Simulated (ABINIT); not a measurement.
# NaHO (R3m): G0W0 in ABINIT against the k mesh, part 2 of 2

How does the gap of NaHO (R3m) converge in the k mesh?

ABINIT 10.8.3; LDA and many-body steps on it, plane waves. Known limits of the many-body steps: not at the basis limit; coarse k mesh.

So far. Step 4 (Empty states on the mesh, 6×6×6 mesh, 25 bands): On this mesh the gap is 3.075 eV. Step 5 (Screening, 2×2×2 mesh, 21 bands, screening to 106.1 eV): Local fields lower ε∞ by 8 %. On a Γ-centred mesh this coarse the value itself is usually too large, while a short band sum pulls it down.

**8. 4×4×4**

The self-energy is evaluated for the states that the input lists, and the levels follow from it, in one-shot runs by the linearised quasiparticle equation.

This step: G0W0 on LDA, plane waves, norm-conserving pseudopotentials.

Input file run.abi:

```
acell 3*1.0 Angstrom
rprim 
  1.905653384186 1.100229494321 2.540512334809
  -1.905653384186 1.100229494321 2.540512334809
  -0.000000000000 -2.200458988704 2.540512334782
ntypat 3
znucl 11 1 8
natom 3
typat 1 2 3
xred 
  0.014030000000 0.014030000000 0.014030000000
  0.613306000000 0.613306000000 0.613306000000
  0.485869000000 0.485869000000 0.485869000000
pp_dirpath "pseudos"
pseudos "Na.upf, H.upf, O.upf"
ecut 38
ngkpt 4 4 4
nshiftk 1
shiftk 0 0 0
kptopt 1
chksymbreak 0
istwfk *1
occopt 1
irdwfk 1
optdriver 4
nband 21
gwcalctyp 0
ecutsigx 38
symsigma 1
nkptgw 1
kptgw 
  0.0000000000 0.0000000000 0.0000000000
bdgw 
  7 11
ecuteps 3.9
irdscr 1
ppmodel 1
indata_prefix "in"
outdata_prefix "out"
tmpdata_prefix "tmp"
```

Started as:

```console
OMP_NUM_THREADS=1 mpirun -n 4 abinit run.abi > log
```

Numbers of over 12 decimals in the logs are rounded to 6 here.

The program printed:

```text
.Version 10.8.3 of ABINIT. v10.8.2 released Aug 2026.

 Symmetries : space group R3 m (#160); Bravais hR (rhombohedral)
[... echo of the input left out ...]
== DATASET  1 ==================================================================
-   mpi_nproc: 4, omp_nthreads: 1 (-1 if OMP is not activated)

--- !DatasetInfo
iteration_state: {dtset: 1, }
dimensions: {natom: 3, nkpt: 13, mband: 21, nsppol: 1, nspinor: 1, nspden: 1, mpw: 2428, }
cutoff_energies: {ecut:  38.0, pawecutdg:  -1.0, }
electrons: {nelect:   1.60000000E+01, charge:   0.00000000E+00, occopt:   1.00000000E+00, tsmear:   1.00000000E-02, }

 SIGMA: Calculation of the GW corrections

 Based on a program developped by R.W. Godby, V. Olevano, G. Onida, and L. Reining.
 Incorporated in ABINIT by V. Olevano, G.-M. Rignanese, and M. Torrent.
.Using double precision arithmetic ; gwpc =  8

[... cell and pseudopotentials left out ...]
--------------------------------------------------------------------------------

 ==== K-mesh for the wavefunctions ====
 Number of points in the irreducible wedge :    13
[... list of points left out ...]
 Together with  6 symmetry operations and time-reversal symmetry
 yields    64 points in the full Brillouin Zone.

 ==== Q-mesh for screening function ====
 Number of points in the irreducible wedge :    13
[... list of points left out ...]
 Together with  6 symmetry operations and time-reversal symmetry
 yields    64 points in the full Brillouin Zone.

 vcoul_init : cutoff-mode = AUXILIARY_FUNCTION
 q-points for optical limit:   1
     1)      0.000010    0.000020    0.000030
 setmesh: FFT mesh size selected  =    36x   36x   36
          total number of points  =        46656

 Number of electrons calculated from density =   16.0000; Expected =   16.0000
[...]
number of q-points in IBZ                          13
 number of symmetry operations                       6
 number of k-points in BZ                           64
 number of q-points in BZ                           64
 number of frequencies for dSigma/dE                 9
 frequency step for dSigma/dE [eV]                0.25
 number of omega for Sigma on real axis              0
 max omega for Sigma on real axis  [eV]           0.00
 zcut for avoiding poles [eV]                     0.10

 EPSILON^-1 parameters (SCR file):
 dimension of the eps^-1 matrix on file             77
 dimension of the eps^-1 matrix used                77
 number of plane-waves for wavefunctions          2413
 number of bands                                    21
 number of q-points in IBZ                          13
 number of frequencies                               2
 number of real frequencies                          1
 number of imag frequencies                          1

 matrix elements of self-energy operator (all in [eV])

 Perturbative Calculation

--- !SelfEnergy_ee
iteration_state: {dtset: 1, }
kpoint     : [   0.000,    0.000,    0.000, ]
spin       : 1
KS_gap     :    3.075
QP_gap     :    6.050
Delta_QP_KS:    2.975
data: !SigmaeeData |
     Band     E0 <VxcDFT>   SigX SigC(E0)      Z dSigC/dE  Sig(E)    E-E0       E
        7  -0.702 -18.927 -24.865   4.505   0.785  -0.274 -20.052  -1.125  -1.828
        8  -0.702 -18.927 -24.865   4.505   0.785  -0.274 -20.052  -1.125  -1.828
        9   2.373 -10.279  -5.721  -2.419   0.865  -0.156  -8.430   1.850   4.222
       10  12.151  -7.750  -2.331  -2.857   0.864  -0.157  -5.536   2.215  14.366
       11  12.151  -7.750  -2.331  -2.857   0.864  -0.157  -5.536   2.215  14.366

== END DATASET(S) ==============================================================
================================================================================

 -outvars: echo values of variables after computation  --------
           etotal      0.0000000000E+00
            nband          21
             nkpt          13
          spgroup         160
 [... the other variables as echoed above ...]

 Calculation completed.
```

Wall time 4 s (4 MPI ranks of Arm Neoverse N1, shared host); peak memory 0.4 GiB.

Numbers from this step:

| Item | Value |
| --- | --- |
| G0W0 gap on the points computed | 6.050 eV |
| starting gap on the mesh | 3.075 eV |
| k of the valence top | 0, 0, 0 |
| k of the conduction bottom | 0, 0, 0 |
| Z at the valence top | 0.785 |
| Z at the conduction bottom | 0.865 |
| least direct G0W0 gap on the computed points | 6.050 eV |

The gap on the mesh goes from 3.07 eV to 6.05 eV, a correction of +2.98 eV.

**9. Screening, 6×6×6 mesh, 21 bands, screening to 106.1 eV**

This step: RPA screening on LDA, plane waves, norm-conserving pseudopotentials.

Edit run.abi of step 8 so:

```diff
@@ -16,3 +16,3 @@
 ecut 38
-ngkpt 4 4 4
+ngkpt 6 6 6
 nshiftk 1
@@ -24,15 +24,8 @@
 irdwfk 1
-optdriver 4
+optdriver 3
 nband 21
-gwcalctyp 0
-ecutsigx 38
-symsigma 1
-nkptgw 1
-kptgw 
-  0.0000000000 0.0000000000 0.0000000000
-bdgw 
-  7 11
 ecuteps 3.9
-irdscr 1
-ppmodel 1
+inclvkb 2
+awtr 1
+symchi 1
 indata_prefix "in"
```

The program printed:

```text
.Version 10.8.3 of ABINIT. v10.8.2 released Aug 2026.

 Symmetries : space group R3 m (#160); Bravais hR (rhombohedral)
[... echo of the input left out ...]
== DATASET  1 ==================================================================
-   mpi_nproc: 4, omp_nthreads: 1 (-1 if OMP is not activated)

--- !DatasetInfo
iteration_state: {dtset: 1, }
dimensions: {natom: 3, nkpt: 32, mband: 21, nsppol: 1, nspinor: 1, nspden: 1, mpw: 2432, }
cutoff_energies: {ecut:  38.0, pawecutdg:  -1.0, }
[...]
--------------------------------------------------------------------------------
[... chi0 elements left out ...]
 For q-point:  0.000010 0.000020 0.000030
  dielectric constant =   2.2963
  dielectric constant without local fields =   2.4920

  Average fulfillment of the sum rule on Im[epsilon] for q-point    1 :     16.82  [%]
[... wings left out ...]
  q-point number  2        q = ( 0.166667, 0.000000, 0.000000) [r.l.u.]
--------------------------------------------------------------------------------
[... chi0 elements left out ...]
  Average fulfillment of the sum rule on Im[epsilon] for q-point    2 :     36.51  [%]

 [... 30 further q-points ...]
```

It took 60 s on 4 MPI ranks; peak memory 0.67 GiB.

Numbers from this step:

```yaml
eps_infinity_with_local_fields_on_this_mesh_along_the_program_s_q_direction: 2.296
the_same_without_local_fields: 2.492
plasma_frequency: 26.27 eV
plane_waves_in_the_screening_matrix: 77
```

**10. 6×6×6**

This step: G0W0 on LDA, plane waves, norm-conserving pseudopotentials.

Edit run.abi of step 9 so:

```diff
@@ -24,8 +24,15 @@
 irdwfk 1
-optdriver 3
+optdriver 4
 nband 21
+gwcalctyp 0
+ecutsigx 38
+symsigma 1
+nkptgw 1
+kptgw 
+  0.0000000000 0.0000000000 0.0000000000
+bdgw 
+  7 11
 ecuteps 3.9
-inclvkb 2
-awtr 1
-symchi 1
+irdscr 1
+ppmodel 1
 indata_prefix "in"
```

The program printed:

```text
.Version 10.8.3 of ABINIT. v10.8.2 released Aug 2026.

 Symmetries : space group R3 m (#160); Bravais hR (rhombohedral)
[... echo of the input left out ...]
== DATASET  1 ==================================================================
-   mpi_nproc: 4, omp_nthreads: 1 (-1 if OMP is not activated)

--- !DatasetInfo
iteration_state: {dtset: 1, }
dimensions: {natom: 3, nkpt: 32, mband: 21, nsppol: 1, nspinor: 1, nspden: 1, mpw: 2432, }
cutoff_energies: {ecut:  38.0, pawecutdg:  -1.0, }
[...]
9   2.373 -10.281  -5.815  -2.379   0.865  -0.156  -8.476   1.805   4.177
       10  12.151  -7.752  -2.344  -2.871   0.866  -0.155  -5.554   2.198  14.349
       11  12.151  -7.752  -2.344  -2.871   0.866  -0.155  -5.554   2.198  14.349

== END DATASET(S) ==============================================================
================================================================================

 -outvars: echo values of variables after computation  --------
           etotal      0.0000000000E+00
            nband          21
             nkpt          32
          spgroup         160
 [... the other variables as echoed above ...]

 Calculation completed.
```

Wall time 4.6 s (4 MPI ranks); peak memory 0.54 GiB.

Numbers from this step:

- G0W0 gap on the points computed: 6.026 eV
- starting gap on the mesh: 3.075 eV
- k of the valence top: 0, 0, 0
- k of the conduction bottom: 0, 0, 0
- least direct G0W0 gap on the computed points: 6.026 eV

Against the run before, the gap moves by −0.024 eV.

**11. Side by side**

Times are wall times on 4 MPI ranks of Arm Neoverse N1, shared host, good to a factor of about two. A run's time includes the screening step that it read.

| run | mesh | bands | screening cutoff (eV) | DFT gap (eV) | gap on the mesh (eV) | direct (eV) | ε∞ used | time |
| --- | --- | --- | --- | --- | --- | --- | --- | --- |
| 2×2×2 | 2×2×2 | 21 | 106.1 | 3.075 | 5.863 | 5.863 | 3.04 | 6.7 s |
| 4×4×4 | 4×4×4 | 21 | 106.1 | 3.075 | 6.050 | 6.050 | 2.33 | 15 s |
| 6×6×6 | 6×6×6 | 21 | 106.1 | 3.075 | 6.026 | 6.026 | 2.30 | 64 s |

**12. Results**

| Item | Value |
| --- | --- |
| 2×2×2 | 5.863 eV |
| 4×4×4 | 6.050 eV |
| 6×6×6 | 6.026 eV |
| known limits | not at the basis limit; coarse k mesh |

In words: The setting moved: k mesh. From 2×2×2 to 6×6×6 the gap moves by +0.16 eV, for 9.7 times the time, not steadily: it passes through 6.05 eV. The last step still moves it by −0.024 eV. Bands and screening cutoff are coupled, so a series along one setting does not show full convergence. Bands and cutoff are finite, so the gap is not at the basis limit. The miss can reach some tenths of an eV and take either sign; the mesh is an error of its own. In the G0W0 runs levels were corrected at 1 k point alone, so a gap called «on the mesh» is the least over those, and an edge elsewhere would be missed. The 2×2×2 mesh is coarse for this cell, which bears on the long-range parts of exchange and screening.

[Paths, hosts, dates, memory and timing lines, banners, echoed tables and standing remarks are left out of the program output.]

[Logs are printed without paths, hosts, clocks, repeated set-up lines and the standing remarks that a program may print on its own settings, such as how far it seeks lower states.]

[Runs of the session that timed out or met a known fault of the program may be left out.]

[Hosts, paths, dates, database ids (printed as entryN), source tags and the programs' standing remarks are cut or masked in the printed files.]

[G0W0 gaps are taken among the corrected bands and points alone; a level outside them can change the order at an edge.]

[Where the unnamed code stands beside ABINIT at settings called matched, ABINIT's density can come from a denser mesh and the files from another edition; pairs whose starting gaps differed by over 0.03 eV were left out, so agreement reads better than it is.]
